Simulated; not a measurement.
# Magnetic state of CaNi2 from several starts

Does CaNi2 prefer parallel or opposed moments?

Program: an electronic-structure code. Level of theory: PBEsol; plane-wave spin-polarised DFT, collinear, default PAW files, self-consistent single point. Results are calculated unless marked as measured.

**1. The structure**

Symmetry: Fd-3m, No. 227, cubic system. Conventional cell: a = 7.125 Å, b = 7.125 Å, c = 7.125 Å, α = 90.00°, β = 90.00°, γ = 90.00°. Ca has 12 Ni at 2.95 Å and 4 Ca at 3.09 Å nearest. Nearest to Ni lie 6 Ni at 2.52 Å and 6 Ca at 2.95 Å. Farther neighbours are not listed.

**2. Start 1: ferro ++++**

The density is converged from the given moments; the state reached depends on that start.

All moments start parallel, the simplest order.

Contents of input.yaml:

```yaml
crystal:
  lattice:
    - [0.0, 3.5626648874, 3.5626648874]
    - [3.5626648874, 0.0, 3.5626648874]
    - [3.5626648874, 3.5626648874, 0.0]
  atoms:
    - { symbol: Ca, position: [0.0, 0.0, 0.0] }
    - { symbol: Ca, position: [0.25, 0.25, 0.25] }
    - { symbol: Ni, position: [0.625, 0.625, 0.625], spin: 1.0 }
    - { symbol: Ni, position: [0.125, 0.625, 0.625], spin: 1.0 }
    - { symbol: Ni, position: [0.625, 0.125, 0.625], spin: 1.0 }
    - { symbol: Ni, position: [0.625, 0.625, 0.125], spin: 1.0 }
magnetization:
  spin_polarized: true
kpoints:
  mp_grid: { grid: [10, 10, 10] }
hamiltonian:
  xc: pbesol
scf:
  occupations: { method: fermi_dirac, width: 0.1 }
checkpoint:
  write: ground.run
  compress: false
  write_wavefunctions: false
  write_every: 100000
```

Command:

```
$ dft run input.yaml --threads 4 --pin off --max-ram 8192MiB --backend cpu --events-out ev --progress --plain --runs-dir out
```

Numbers of over 12 decimals in the logs are rounded to 6 here.

Log:

```text
Engine: dft, x86_64-unknown-linux-gnu
Pseudopotentials: kind: paw
Pseudopotential: Ca, paw, valence charge 10, recommended cutoff 420 eV (normal), Ca.paw
Pseudopotential: Ni, paw, valence charge 18, recommended cutoff 420 eV (normal), Ni.paw
Functional definition: PBEsol
  exchange = pbesol_x
  correlation = pbesol_c
Crystal: 6 atoms, lattice volume = 90.439 Å³
Basis set: ecut = 420 eV, 1807 PW (Γ)
Bands: 58, of which v1, the nominal top of the filled ones, is band 46 counted from 1 (45 counted from 0)
Symmetry: 48 space group operations
Space group: Fd-3m (ITA 227), of the structure as read, at distance tolerance 4.5e-5 Å
Magnetic group: BNS 227.128 (UNI 1630), of the structure as read, at distance tolerance 4.5e-5 Å
k-points: 47 of 1000
Non-local potential: Ca, projectors of the file, l = 0: 3, l = 1: 2, l = 2: 2
Non-local potential: Ni, projectors of the file, l = 0: 3, l = 1: 2, l = 2: 3, l = 3: 1
PAW form: soft (Blöchl's): semilocal exchange-correlation on the pseudo side does not see the compensation charge
PAW frozen core: Ca, regenerated for the run's functional, and the local potential with it (the file was generated under x = pbe(κ = 0.804, μ = 0.219515), c = pbe(β = 0.066725))
PAW frozen core: Ni, regenerated for the run's functional, and the local potential with it (the file was generated under x = pbe(κ = 0.804, μ = 0.219515), c = pbe(β = 0.066725))
PAW one-centre angular grid: Ca, 110 points (default); XC on 64 Gauss nodes
PAW one-centre angular grid: Ni, 590 points (default); XC on 64 Gauss nodes
Initial density: superposition of atomic densities (chi_scale 0.1, normalization cell, long waves kept (reshape's long-wave potential 0.00 eV rms))
Starting moments: Σ|m| = 4 μB on 4 of 6 sites
Initial wavefunctions: pseudopotential atomic-orbital guess
Functional: x = pbesol(κ = 0.804, μ = 0.123457), c = pbesol(β = 0.046)
SCF iter   1: F=—  HF=-26813.078204 eV  |F-HF|=—  |Δ(HF+E_count)|=         —  Δρ=1.36e-1 (↑1.36e-1 ↓8.28e-2)  dr2=3.42e1  dr2_m=7.31e-1  M=2.248 μB ∫|m|=2.845 μB  β_m=0.30  ethr=3.10e-3  ⟨swp⟩=9.1  Hψ=24758  notcnv=0
Mixer restart at iter 1: flushing history
preconditioner: auto → Kerker (q_TF=auto, 2.736 Å⁻¹)  [metal: Δε(μ)=0.009 eV  Ē_g=9.060 eV  σ=0.100 eV  W_gap=0.02  n_scr=26 (ndim 8)  ℏωp=29.2 eV  f_vac=0.000  D(μ)=7.65/eV (n_scr^D=88)]
spin=Collinear: Kerker preconditioning applied to the charge; magnetization (m = ρ↑ − ρ↓) channel mixes plain (no charge-response kernel on spin).
SCF iter   2: F=—  HF=-26803.613125 eV  |F-HF|=—  |Δ(HF+E_count)|=    9.47e0  Δρ=6.10e-2 (↑2.72e-2 ↓6.10e-2)  dr2=7.91e-1  dr2_m=1.37e0  M=1.523 μB ∫|m|=1.981 μB  β_m=0.29  ethr=3.10e-3  ⟨swp⟩=4.0  Hψ=12594  notcnv=0  defer=58
SCF iter   3: F=—  HF=-26804.955017 eV  |F-HF|=—  |Δ(HF+E_count)|=    1.34e0  Δρ=4.72e-2 (↑3.04e-2 ↓4.72e-2)  dr2=2.69e-1  dr2_m=1.16e0  M=1.291 μB ∫|m|=1.719 μB  β_m=0.32  ethr=8.60e-4  ⟨swp⟩=2.0  Hψ=9220  notcnv=0  defer=143
SCF iter   4: F=—  HF=-26806.995849 eV  |F-HF|=—  |Δ(HF+E_count)|=    2.04e0  Δρ=5.06e-2 (↑1.34e-2 ↓5.06e-2)  dr2=9.00e-1  dr2_m=7.92e-1  M=0.708 μB ∫|m|=1.034 μB  β_m=0.30  ethr=2.92e-4  ⟨swp⟩=2.1  Hψ=9178  notcnv=0  defer=143
SCF iter   5: F=—  HF=-26808.252459 eV  |F-HF|=—  |Δ(HF+E_count)|=    1.26e0  Δρ=2.43e-2 (↑2.43e-2 ↓1.35e-2)  dr2=8.41e-2  dr2_m=2.84e-1  M=0.395 μB ∫|m|=0.592 μB  β_m=0.79  ethr=2.92e-4  ⟨swp⟩=3.1  Hψ=11224  notcnv=0  defer=143
SCF iter   6: F=—  HF=-26808.475565 eV  |F-HF|=—  |Δ(HF+E_count)|=   2.23e-1  Δρ=1.32e-2 (↑2.46e-3 ↓1.32e-2)  dr2=1.16e-1  dr2_m=3.30e-2  M=-0.082 μB ∫|m|=0.126 μB  β_m=0.86  ethr=9.15e-5  ⟨swp⟩=2.7  Hψ=10380  notcnv=0  defer=189
SCF iter   7: F=—  HF=-26808.508269 eV  |F-HF|=—  |Δ(HF+E_count)|=   3.27e-2  Δρ=2.28e-3 (↑1.03e-3 ↓2.28e-3)  dr2=9.24e-3  dr2_m=3.89e-4  M=0.022 μB ∫|m|=0.039 μB  β_m=0.93  ethr=9.15e-5  ⟨swp⟩=2.1  Hψ=8443  notcnv=0  defer=189
SCF iter   8: F=—  HF=-26808.507884 eV  |F-HF|=—  |Δ(HF+E_count)|=   3.85e-4  Δρ=1.06e-3 (↑2.05e-4 ↓1.06e-3)  dr2=1.35e-3  dr2_m=1.79e-4  M=0.011 μB ∫|m|=0.021 μB  β_m=0.96  ethr=1.00e-5  ⟨swp⟩=1.0  Hψ=6136  notcnv=0  defer=189
SCF iter   9: F=—  HF=-26808.507776 eV  |F-HF|=—  |Δ(HF+E_count)|=   1.08e-4  Δρ=2.51e-4 (↑2.51e-4 ↓2.02e-4)  dr2=1.26e-5  dr2_m=3.99e-5  M=0.004 μB ∫|m|=0.008 μB  β_m=0.98  ethr=1.47e-6  ⟨swp⟩=1.8  Hψ=6381  notcnv=0  defer=190
SCF iter  10: F=—  HF=-26808.507773 eV  |F-HF|=—  |Δ(HF+E_count)|=   3.02e-6  Δρ=9.98e-5 (↑9.98e-5 ↓8.28e-5)  dr2=2.61e-5  dr2_m=6.40e-8  M=0.000 μB ∫|m|=0.001 μB  β_m=0.99  ethr=1.37e-8  ⟨swp⟩=2.0  Hψ=8855  notcnv=0  defer=190
SCF iter  11: F=—  HF=-26808.507773 eV  |F-HF|=—  |Δ(HF+E_count)|=   2.54e-7  Δρ=4.25e-5 (↑3.82e-5 ↓4.25e-5)  dr2=5.40e-6  dr2_m=7.75e-9  M=-0.000 μB ∫|m|=0.000 μB  β_m=1.00  ethr=1.37e-8  ⟨swp⟩=2.0  Hψ=6712  notcnv=0  defer=190
SCF iter  12: F=—  HF=-26808.507773 eV  |F-HF|=—  |Δ(HF+E_count)|=   3.35e-7  Δρ=8.46e-6 (↑8.46e-6 ↓7.36e-6)  dr2=1.81e-7  dr2_m=6.20e-10  M=0.000 μB ∫|m|=0.000 μB  β_m=1.00  ethr=5.86e-9  ⟨swp⟩=2.0  Hψ=6565  notcnv=0  defer=190
SCF iter  13: F=—  HF=-26808.507773 eV  |F-HF|=—  |Δ(HF+E_count)|=   1.03e-8  Δρ=4.22e-7 (↑2.98e-7 ↓4.22e-7)  dr2=3.04e-10  dr2_m=1.81e-11  M=0.000 μB ∫|m|=0.000 μB  β_m=1.00  ethr=1.97e-10  ⟨swp⟩=2.0  Hψ=6980  notcnv=0  defer=190
SCF iter  14: F=-26808.507773 eV  HF=-26808.507773 eV  |F-HF|=3.42e-10  |Δ(HF+E_count)|=  1.60e-10  Δρ=3.89e-7 (↑3.71e-7 ↓3.89e-7)  dr2=3.20e-10  dr2_m=1.58e-13  M=-0.000 μB ∫|m|=0.000 μB  ethr=1.00e-12  ⟨swp⟩=1.1  Hψ=15533  notcnv=0
SCF 1 converged in 14 iterations: F = -26808.507773 eV  dr2 = 3.20e-10
  greatest PAW one-centre occupation: 1.001 electrons in one spin orbital (limit 2), on the Ni atom at site 5 (counted from 0), in its partial waves of l = 1
WARN: the starting moments were not kept: the SCF closed with an absolute magnetisation of 5.3e-7 μB, where they sum to 4 μB in size (4 sites). That is at most 0.1 of that sum. Measured as dr2_m measures the in/out step, that magnetisation stands 1.1e-13 eV from none, at or under the dr2_threshold of 1.0e-7 eV: it is no larger than a step whose dr2_m would equal this threshold. The system may hold no moment; this SCF [...]
SCF converged after 14 iterations
Magnetization: -0.0000 μB (46.0000 up, 46.0000 down)
Absolute magnetization: 0.0000 μB (∫|ρ↑−ρ↓|, with the PAW one-centre terms)
Spin contamination: 0.0000 ħ² per cell (⟨S²⟩ above its minimum at these occupations)
Per-site moments (μB) at R_I (Å): [(-2.3829795305100255e-8, 1.218527), (-2.3829795241355328e-8, 1.218527), (-8.09413505142117e-8, 1.039164), (-8.094135029609434e-8, 1.039164), (-8.094135065552613e-8, 1.039164), (-8.0941350468005e-8, 1.039164)]
Free energy (F): -26808.507773 eV
Harris-Foulkes:  -26808.507773 eV  (|F-HF|=3.42e-10)
Internal energy: -26808.337945 eV  (E = F + TS)
E sigma→0 (E₀):  -26808.422859 eV
Entropy (-TS):   -0.169828 eV (-28.305 meV/atom)
Fermi energy:    13.429990 eV
--- Per-component energies (eV) ---
  E_band       = -1592.802551
  E_kinetic    = 1698.101480
  E_local      = -18465.301805  (includes V_loc(G=0)·N_el)
  E_nonlocal   = 2682.303536
  E_hartree    = 7755.136772
  E_xc         = -610.200237
  E_vxc        = -778.854565  (∫ρ·V_xc dr)
  E_paw        = -8061.495839  (= ΣΔE_a)
  E_vpaw       = -2239.329462  (= ΣTr[D̂ρ^β])
  E_aug_tail   = 0.001747  (compensation charges beyond the density's cutoff)
  E_ewald      = -11807.910343
  E_core_change = 1.026744  (= ΣΔE_core)
  E_smearing   = -0.169828  (= −TS)
  E_closure    = -0.000000  (closes the sum)
  Σ components = -26808.507773   (vs F -26808.507773, Δ=0.00e0)
```

It took 5.7 s on 4 threads of AMD EPYC 9R45, shared host; peak memory 0.74 GiB.

The site moment vanishes on all atoms.

The run ends non-magnetic by the rule used here (no moment over 0.15 μB; the largest is 0.000).

**3. Start 2: antiferro q=(0,0,1/2) +−+−+−+−**

Wavevectors q are in fractions of the reciprocal vectors of the first cell as typed.

Opposed moments come next; the k mesh has the same density, so that energies compare.

This order needs a doubled cell of 12 atoms.

Contents of input.yaml:

```yaml
crystal:
  lattice:
    - [0.0, 3.5626648874, 3.5626648874]
    - [3.5626648874, 0.0, 3.5626648874]
    - [7.1253297748, 7.1253297748, 0.0]
  atoms:
    - { symbol: Ca, position: [0.0, 0.0, 0.0] }
    - { symbol: Ca, position: [0.0, 0.0, 0.5] }
    - { symbol: Ca, position: [0.25, 0.25, 0.125] }
    - { symbol: Ca, position: [0.25, 0.25, 0.625] }
    - { symbol: Ni, position: [0.625, 0.625, 0.3125], spin: 1.0 }
    - { symbol: Ni, position: [0.625, 0.625, 0.8125], spin: -1.0 }
    - { symbol: Ni, position: [0.125, 0.625, 0.3125], spin: 1.0 }
    - { symbol: Ni, position: [0.125, 0.625, 0.8125], spin: -1.0 }
    - { symbol: Ni, position: [0.625, 0.125, 0.3125], spin: 1.0 }
    - { symbol: Ni, position: [0.625, 0.125, 0.8125], spin: -1.0 }
    - { symbol: Ni, position: [0.625, 0.625, 0.0625], spin: 1.0 }
    - { symbol: Ni, position: [0.625, 0.625, 0.5625], spin: -1.0 }
magnetization:
  spin_polarized: true
kpoints:
  mp_grid: { grid: [10, 10, 5] }
hamiltonian:
  xc: pbesol
scf:
  occupations: { method: fermi_dirac, width: 0.1 }
checkpoint:
  write: ground.run
  compress: false
  write_wavefunctions: false
  write_every: 100000
output:
  write_density: true
  write_potential: true
  elf: true
  volumetric_format: npy
```

Log:

```text
[...]
Crystal: 12 atoms, lattice volume = 180.878 Å³
Basis set: ecut = 420 eV, 3579 PW (Γ)
Bands: 116, of which v1, the nominal top of the filled ones, is band 92 counted from 1 (91 counted from 0)
Symmetry: 6 space group operations
[...]
k-points: 58 of 500 (time reversal used)
[...]
Starting moments: Σ|m| = 8 μB on 8 of 12 sites
Starting magnetic order: antiferromagnet; a translation exchanges its spin sublattices: spin-degenerate at every k-point
[...]
SCF iter   1: F=—  HF=-53626.292671 eV  |F-HF|=—  |Δ(HF+E_count)|=         —  Δρ=1.17e-1 (↑1.17e-1 ↓1.17e-1)  dr2=6.85e1  dr2_m=3.31e0  M=0.000 μB ∫|m|=4.301 μB  β_m=0.30  ethr=3.10e-3  ⟨swp⟩=7.3  Hψ=30212  notcnv=0  defer=55
[...]
SCF iter  17: F=-53617.015546 eV  HF=-53617.015546 eV  |F-HF|=5.77e-9  |Δ(HF+E_count)|=  3.06e-10  Δρ=9.43e-7 (↑9.43e-7 ↓9.43e-7)  dr2=5.70e-9  dr2_m=5.02e-13  M=0.000 μB ∫|m|=0.000 μB  ethr=1.44e-11  ⟨swp⟩=7.8  Hψ=26043  notcnv=0
SCF 1 converged in 17 iterations: F = -53617.015546 eV  dr2 = 5.70e-9
[...]
SCF converged after 17 iterations
Magnetization: 0.0000 μB (92.0000 up, 92.0000 down)
Absolute magnetization: 0.0000 μB (∫|ρ↑−ρ↓|, with the PAW one-centre terms)
[...]
Per-site moments (μB) at R_I (Å): [(-2.469869237493526e-9, 1.218527), (2.4698692374935333e-9, 1.218527), (2.7367756583096838e-8, 1.218527), (-2.7367756583096782e-8, 1.218527), (-2.525688613965456e-7, 1.039164), (2.525688613965455e-7, 1.039164), (-2.525688621595688e-7, 1.039164), (2.525688621595688e-7, 1.039164), (-2.5256886220728473e-7, 1.039164), (2.525688622072848e-7, 1.039164), (-1.851344174590825e-7, 1.039164), (1.8513441745908265e-7, 1.039164)]
Free energy (F): -53617.015546 eV
[...]
Internal energy: -53616.675891 eV  (E = F + TS)
E sigma→0 (E₀):  -53616.845718 eV
Entropy (-TS):   -0.339656 eV (-28.305 meV/atom)
Fermi energy:    13.429992 eV
[...]
--- Band table (eV; the first three rows and the last of 116) ---
  k-point 0 ↑: bands = [... 88 lower, 13.5674, 13.5674, 13.5674, 13.9222, 13.9222, 14.0322, 14.0322, 14.0322, ... 20 higher]
  k-point 1 ↑: bands = [... 88 lower, 13.3089, 13.5673, 13.5674, 13.7047, 14.0814, 14.0814, 14.1189, 14.2774, ... 20 higher]
  k-point 2 ↑: bands = [... 88 lower, 13.0151, 13.0151, 13.5673, 13.5674, 14.1384, 14.2632, 14.4016, 14.4016, ... 20 higher]
  k-point 57 ↓: bands = [... 88 lower, 12.8622, 12.8626, 13.0266, 13.1006, 13.2977, 13.4702, 13.8790, 14.8294, ... 20 higher]
```

Wall time 72 s (4 threads); peak memory 2.4 GiB; 4.7 min of CPU time.

The site moment vanishes on all atoms.

The run ends non-magnetic by the rule used here (no moment over 0.15 μB; the largest is 0.000).

**4. Summary of results**

```
lowest state found        : non-magnetic
starts that kept a moment : 0 of 2
```

None of the 2 starts keeps a moment, so these runs find no magnetism at this level; orders in larger cells may still exist. The runs' energies spread over under 0.001 meV an atom.

What this leaves open: Only free energies at a smearing of 0.1 eV are compared; with states at the Fermi level the differences shift at zero width. Only 1 distinct end states were reached, which is no proof of the ground state: further patterns and wavevectors are not in the ranking. The cell is a computed entry of a database, at its computed volume; whether it is the phase that this substance takes at low temperature was not checked, so the results belong to this structure alone.

[Logs and program files are shortened in this print: banners, set-up blocks, solver, clock and traceback lines can be left out without a mark of their own.]

[Logs are printed without paths, hosts, clocks, repeated set-up lines and the standing remarks that a program may print on its own settings, such as how far it seeks lower states.]

[Hosts, paths, dates, database ids (printed as entryN), source tags and the programs' standing remarks are cut or masked in the printed files.]

[Where a cell is said to come from a database of computed structures, the database is the Materials Project.]
